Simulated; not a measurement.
## Cu2O (Pn-3m): V_O, q = 0

Wanted: the geometry of V_O at charge 0 in Cu2O (Pn-3m), and the states that it brings. We take a cell of 96 host atoms with 1 O taken out.

Program: an electronic-structure code. Level of theory: plane-wave PAW DFT, PBEsol; relaxation and single points of a defect supercell. Results are calculated unless marked as measured.

**1. The starting structure**

The cell holds 95 atoms: 64 Cu and 31 O. Cell: a = 11.942 Å, b = 11.942 Å, c = 11.942 Å, α = 60.0°, β = 60.0°, γ = 60.0°. It derives from Cu2O (space group Pn-3m). Nearest the centre at fractional (0.500, 0.500, 0.500): Cu44 at 1.83 Å, Cu75 at 1.83 Å, Cu65 at 1.83 Å, Cu85 at 1.83 Å, Cu40 at 3.50 Å, Cu50 at 3.50 Å, Cu26 at 3.50 Å, Cu55 at 3.50 Å.

Known beforehand: the electronic dielectric constant, 9.75, and the static one, 10.68, computed on the host (DFPT, PBEsol).

The cell's shortest repeat is 11.9 Å.

The total moment is held at 2 μB.

**2. Relaxation, PBEsol**

Random displacements of about 0.05 Å break the site symmetry at the start, so that the relaxation can reach a distorted minimum if there is one. Forces are taken at one point at (¼, ¼, ¼). The moment is locked at 2 μB to get this spin state; other moments, where tried, are runs of their own.

File q0_M2.relax/input.yaml:

```yaml
crystal:
  lattice:
    - [0.0, 4.2221223, 4.2221223]
    - [4.2221223, 0.0, 4.2221223]
    - [4.2221223, 4.2221223, 0.0]
  atoms:
    - { symbol: Cu, position: [0.125, 0.125, 0.125] }
    - { symbol: Cu, position: [0.625, 0.625, 0.625] }
    - { symbol: Cu, position: [0.125, 0.125, 0.625] }
    - { symbol: Cu, position: [0.625, 0.625, 0.125] }
    - { symbol: Cu, position: [0.125, 0.625, 0.125] }
    - { symbol: Cu, position: [0.625, 0.125, 0.625] }
    - { symbol: Cu, position: [0.125, 0.625, 0.625] }
    - { symbol: Cu, position: [0.625, 0.125, 0.125] }
    - { symbol: O, position: [0.0, 0.0, 0.0] }
    - { symbol: O, position: [0.5, 0.5, 0.5] }
    - { symbol: O, position: [0.25, 0.25, 0.25] }
    - { symbol: O, position: [0.75, 0.75, 0.75] }
  supercell: [2, 2, 2]
  defects: [{ vacancy: 92 }]
basis:
  ecutwfc: 420
  xc_grid: 2
hamiltonian:
  xc: pbesol
  pseudopotentials: { kind: paw, paw: { folder: soft_1 }, xc_functional: pbe }
kpoints:
  mp_grid: { grid: [1, 1, 1], shift: [0.25, 0.25, 0.25] }
magnetization:
  spin_polarized: true
  initial_magnetization: 2
  spin_locking: { lock_magnetization: hard }
scf:
  occupations: { method: fixed }
  max_iter: 60
output:
  forces: true
  charged_corrections: { epsilon: 9.75, static_epsilon: 10.68 }
relax:
  f_tol: 0.02
  max_steps: 80
  random_displacement: { amplitude: 0.05, seed: 2738 }
checkpoint:
  write: "../q0_M2.relax.run"
  compress: false
  write_wavefunctions: true
  write_every: 100000
```

Command:

```
$ dft run input.yaml --threads 32 --pin off --max-ram 56524MiB --backend cuda --events-out ev --progress --plain --runs-dir out --max-vram 78GiB
```

Numbers of over 12 decimals in the logs are rounded to 6 here.

Log:

```text
Engine: dft, aarch64-unknown-linux-gnu
[...]
Pseudopotential: Cu, paw, valence charge 19, recommended cutoff 420 eV (normal), soft_1/Cu.paw
Pseudopotential: O, paw, valence charge 6, recommended cutoff 420 eV (normal), soft_1/O.paw
Functional definition: PBEsol
[...]
Crystal: 95 atoms, lattice volume = 1204.238 Å³
Basis set: ecut = 420 eV, 23505 PW (Γ), exchange–correlation on 160×160×160 points (8 copies of the dense FFT grid, shifted against one another)
Bands: 843, of which v1, the nominal top of the filled ones, is band 701 counted from 1 (700 counted from 0)
[...]
k-points: 1
[...]
Functional: x = pbesol(κ = 0.804, μ = 0.123457), c = pbesol(β = 0.046)
[...]
SCF 1 converged in 16 iterations: F = -439019.382026 eV  dr2 = 3.34e-6
[...]
relax step   1: F+E_penalty+E_count = -439019.38202607 eV  Δ(F+E_penalty+E_count) = +0.000e0 eV  max|allowed force component| = 1.957e0 eV/Å  Δτ_max = 0.0000 Å  (16 SCF iters, dr2 threshold 1.00e-5 eV [...]
[...]
SCF iter   1: F=—  HF=-439021.246812 eV  |F-HF|=—  |Δ(HF+E_count)|=         —  Δρ=5.26e-3 (↑5.17e-3 ↓5.26e-3)  dr2=5.70e-1  dr2_m=1.41e-3  M=2.000 μB ∫|m|=2.054 μB  β_m=0.30  ethr=3.94e-5  ⟨swp⟩=2.0   [...]
[...]
spin=Collinear: Resta preconditioning applied to the charge; magnetization (m = ρ↑ − ρ↓) channel mixes plain (no charge-response kernel on spin).
[...]
SCF 2 converged in 9 iterations: F = -439021.170475 eV  dr2 = 8.40e-5
[...]
SCF 4 converged in 7 iterations: F = -439022.289983 eV  dr2 = 5.94e-8
[...]
SCF 7 converged in 13 iterations: F = -439022.293209 eV  dr2 = 3.91e-8
relax step   7: F+E_penalty+E_count = -439022.29320949 eV  Δ(F+E_penalty+E_count) = -1.449e-3 eV  max|allowed force component| = 1.166e-2 eV/Å  Δτ_max = 0.0239 Å  (13 SCF iters, accepted)
[...]
SCF converged after 13 iterations
[...]
```

The job ended after 15 s (1 × NVIDIA GB200 with 32 threads of Arm Neoverse V2, shared host; peak memory 3.7 GiB; 44 s of CPU time).

Relaxation path:

```csv
step,energy less that of the first step (eV),largest force component (eV/Å)
1,0.0000,1.9567
2,-1.7884,1.3547
3,-2.9079,0.0460
4,-2.9080,0.0461
5,-2.9097,0.0253
6,-2.9054,0.0497
7,-2.9112,0.0117
```

Relaxation step 6 was tried and not accepted.

The atoms that moved most (Å, from the sites as typed, ahead of the random displacement, the mean shift of all atoms taken out):

```csv
atom,dx,dy,dz,length
Cu44,-0.185,0.204,0.209,0.346
Cu65,0.204,-0.195,0.197,0.345
Cu75,0.199,0.200,-0.197,0.344
Cu85,-0.199,-0.187,-0.185,0.330
O47,-0.139,0.141,0.141,0.243
O71,0.141,-0.138,0.141,0.243
O83,0.140,0.141,-0.140,0.243
O94,-0.132,-0.133,-0.131,0.228
```

The largest force component ends at 0.0117 eV/Å, within the tolerance of 0.02 eV/Å. The energy fell by 2.91 eV, counted from the randomly displaced start.

The atoms nearest to the centre after the run:

```csv
atom,distance (Å)
Cu75,1.482
Cu44,1.484
Cu65,1.485
Cu85,1.498
O83,3.412
O47,3.414
O71,3.416
Cu78,3.425
Cu79,3.425
Cu40,3.428
O94,3.428
Cu64,3.429
Cu42,3.429
Cu67,3.430
Cu50,3.438
Cu26,3.439
```

**3. Levels and charges at this geometry**

Defect states can disperse in a cell of this size, so the energy is taken again at a 2×2×2 shifted mesh, on the relaxed structure. This run also reports how far each state near the gap is spread, and the spin density at the nuclei.

The sampling is now a 2×2×2 shifted mesh.

File q0_M2.point/input.yaml:

```yaml
crystal:
  checkpoint: "../q0_M2.relax.run"
  host: checkpoint
basis:
  ecutwfc: 420
  xc_grid: 2
hamiltonian:
  xc: pbesol
  pseudopotentials: { kind: paw, paw: { folder: soft_1 }, xc_functional: pbe }
kpoints:
  mp_grid: { grid: [2, 2, 2], shift: [0.5, 0.5, 0.5] }
magnetization:
  spin_polarized: true
  initial_magnetization: 2
  spin_locking: { lock_magnetization: hard }
scf:
  occupations: { method: fermi_dirac, width: 0.01 }
  max_iter: 60
output:
  forces: true
  eigenvalues: true
  charged_corrections:
    epsilon: 9.75
    static_epsilon: 10.68
    defect_position: [0.5, 0.5, 0.5]
  eigenstates: { localisation: true }
  populations: true
  efg: {}
  band_densities: [{ bands: [v1, v1] }, { bands: [c1, c1] }]
  write_density: true
  write_potential: true
  volumetric_format: npy
  elf: true
checkpoint:
  read: "../q0_M2.relax.run"
  write: "../q0_M2.point.run"
  compress: false
  write_wavefunctions: false
  write_every: 100000
```

Log:

```text
crystal.checkpoint: the structure is that of <dir>, a `relax` run, at its step 7: its result, under pbesol at a charge of 0 e; 95 atoms read, 0 with a starting moment; crystal.structure_sha256 for thi [...]
[...]
Crystal: 95 atoms, lattice volume = 1204.238 Å³
Basis set: ecut = 420 eV, 23505 PW (Γ), exchange–correlation on 160×160×160 points (8 copies of the dense FFT grid, shifted against one another)
Bands: 843, of which v1, the nominal top of the filled ones, is band 701 counted from 1 (700 counted from 0)
[...]
SCF iter   2: F=—  HF=-439022.396411 eV  |F-HF|=—  |Δ(HF+E_count)|=   6.12e-3  Δρ=7.62e-4 (↑7.62e-4 ↓7.53e-4)  dr2=3.64e-3  dr2_m=5.39e-3  M=2.000 μB ∫|m|=2.017 μB  β_m=0.43  ethr=1.77e-6  ⟨swp⟩=2.4   [...]
[...]
SCF iter   4: F=—  HF=-439022.395373 eV  |F-HF|=—  |Δ(HF+E_count)|=   1.81e-3  Δρ=2.29e-4 (↑2.29e-4 ↓2.02e-4)  dr2=1.07e-3  dr2_m=8.68e-5  M=2.000 μB ∫|m|=2.014 μB  β_m=0.51  ethr=2.60e-7  ⟨swp⟩=2.0   [...]
[...]
SCF 1 converged in 15 iterations: F = -439022.398264 eV  dr2 = 2.39e-8
[...]
SCF converged after 15 iterations
[...]
--- Löwdin populations: 95 sites ---
[...]
spilling = 0.004621 (of n_electrons = 1402.000000)
--- Band densities, each state counted as filled ---
[...]
```

It took 16 s on 1 × NVIDIA GB200 with 32 threads; peak memory 5.2 GiB.

Under PBEsol at a 2×2×2 shifted mesh the largest force component on this structure is 0.03 eV/Å.

From eigenstates.tsv, first k-point; energies on the run's zero. The participation number counts the atoms that a state is spread over, of 95; bands count from 0.

```csv
spin,band,energy (eV),occupation,participation,largest share on,share
down,694,10.508,1.00,46.8,Cu18,0.03
down,695,10.521,1.00,52.1,Cu73,0.05
down,696,10.522,1.00,51.9,Cu37,0.06
down,697,10.605,1.00,64.3,Cu86,0.04
down,698,10.628,1.00,69.0,Cu6,0.03
down,699,10.629,1.00,69.0,Cu7,0.03
down,700,10.853,0.00,64.8,Cu2,0.03
down,701,11.638,0.00,83.4,Cu1,0.02
down,702,12.189,0.00,61.4,Cu85,0.05
down,703,12.214,0.00,35.5,Cu44,0.08
down,704,12.215,0.00,35.5,Cu75,0.08
up,696,10.481,1.00,55.3,Cu37,0.05
up,697,10.560,1.00,65.9,Cu86,0.04
up,698,10.599,1.00,69.3,Cu6,0.03
up,699,10.600,1.00,69.3,Cu7,0.03
up,700,10.809,1.00,65.7,Cu2,0.03
up,701,11.596,1.00,83.5,Cu1,0.02
up,702,12.158,0.00,63.9,Cu85,0.05
up,703,12.193,0.00,34.7,Cu44,0.08
up,704,12.194,0.00,34.7,Cu75,0.08
up,705,12.466,0.00,81.2,Cu67,0.02
up,706,12.467,0.00,81.2,Cu42,0.02
```

Under PBEsol at the first k-point of a 2×2×2 shifted mesh, the highest filled state is spin up, spread over 83 of 95 atoms, and the lowest empty one, 0.74 eV below it, is spin down, spread over 65 of 95 atoms.

The atoms' spheres hold 1.81 of the 2 μB, none over 0.04 μB.

Contact couplings A = (2/3) μ0 ge μB gN μN ρs / (2S h), for each element's most abundant magnetic isotope:

```csv
atom,isotope,distance from the centre (Å),contact spin density (e/Å³),A (MHz)
Cu2,63Cu,5.50,0.430,37.8
Cu74,63Cu,5.46,0.332,29.2
Cu38,63Cu,5.46,0.331,29.1
Cu62,63Cu,5.46,0.331,29.1
Cu37,63Cu,4.50,0.313,27.5
Cu61,63Cu,4.51,0.309,27.2
Cu73,63Cu,4.50,0.308,27.1
Cu25,63Cu,6.23,0.306,26.9
Cu13,63Cu,6.23,0.305,26.8
Cu49,63Cu,6.23,0.305,26.8
```

From the caveats of place-levels on the PBEsol run of this state at a 2×2×2 shifted mesh, each cut to its opening words:

- charge 0 (2 μB): its moments are held at its close (magnetization.spin_locking), by a field of 0.515 eV a Bohr magneton, and its energy and levels are of the state that this [...]

**4. What came out**

```yaml
charge: 0
total_moment: 2.00 μB, locked in the input
energy_over_the_lowest_state_of_this_charge_uncorrected: 0.94 eV
energy_gained_in_the_first_finished_relaxation_of_this_state_as_set_up: 2.91 eV, from the randomly displaced start
largest_displacement_from_the_ideal_sites: 0.35 Å
atoms_nearest_to_the_centre: Cu 1.48, Cu 1.48, Cu 1.49, Cu 1.50, O 3.41, O 3.41, O 3.42, Cu 3.42, Cu 3.43, Cu 3.43, O 3.43, Cu 3.43, Cu 3.43, Cu 3.43 Å
highest_filled_state_at_the_first_k_point: spin up, spread over 83 of 95 atoms
lowest_empty_state_at_the_first_k_point: 0.74 eV below it, spin down, spread over 65 of 95 atoms
```

What this shows: At charge 0 the cell relaxes by 2.91 eV from its start (a figure that depends in part on that start) in its first finished relaxation; after the last one (PBEsol) atoms stand up to 0.35 Å from the ideal sites; at the first k-point the highest filled state is spread over 83 of 95 atoms and the lowest empty one lies 0.74 eV below it. place-levels (PBEsol) holds charge 0 at 0 μB (lowest) and 2 μB (0.94 eV over the lowest), and puts (+1/0) at 0.00 eV (with band filling) and (0/−1) at 0.56 eV (with band filling) above the valence top, with a gap of 0.56 eV. Another run of this charge, with another spin or start, lies 0.94 eV lower under PBEsol at a 2×2×2 shifted mesh, so this is not the ground state. The energy fell by 2.911 eV from the randomly displaced start; against the sites as typed, Cu44 ends farthest off, by 0.35 Å, once the mean shift is taken out. Under PBEsol the spin or a carrier reads as spread out; as far as it is, those hyperfine couplings shrink as the cell grows and aren't those of a centre alone. Keep in mind: PBEsol makes the gap too small and tends to spread out bound carriers.

[Logs are printed without paths, hosts, clocks, repeated set-up lines and the standing remarks that a program may print on its own settings, such as how far it seeks lower states.]

[Hosts, paths, dates, database ids (printed as entryN), source tags and the programs' standing remarks are cut or masked in the printed files.]

[A defect's name tells the site on which it was built; relaxed atoms can leave that site.]

[For some hosts the program warned that the k-mesh of the response run may be too coarse for force constants and the static dielectric constant; such warnings are not shown here.]
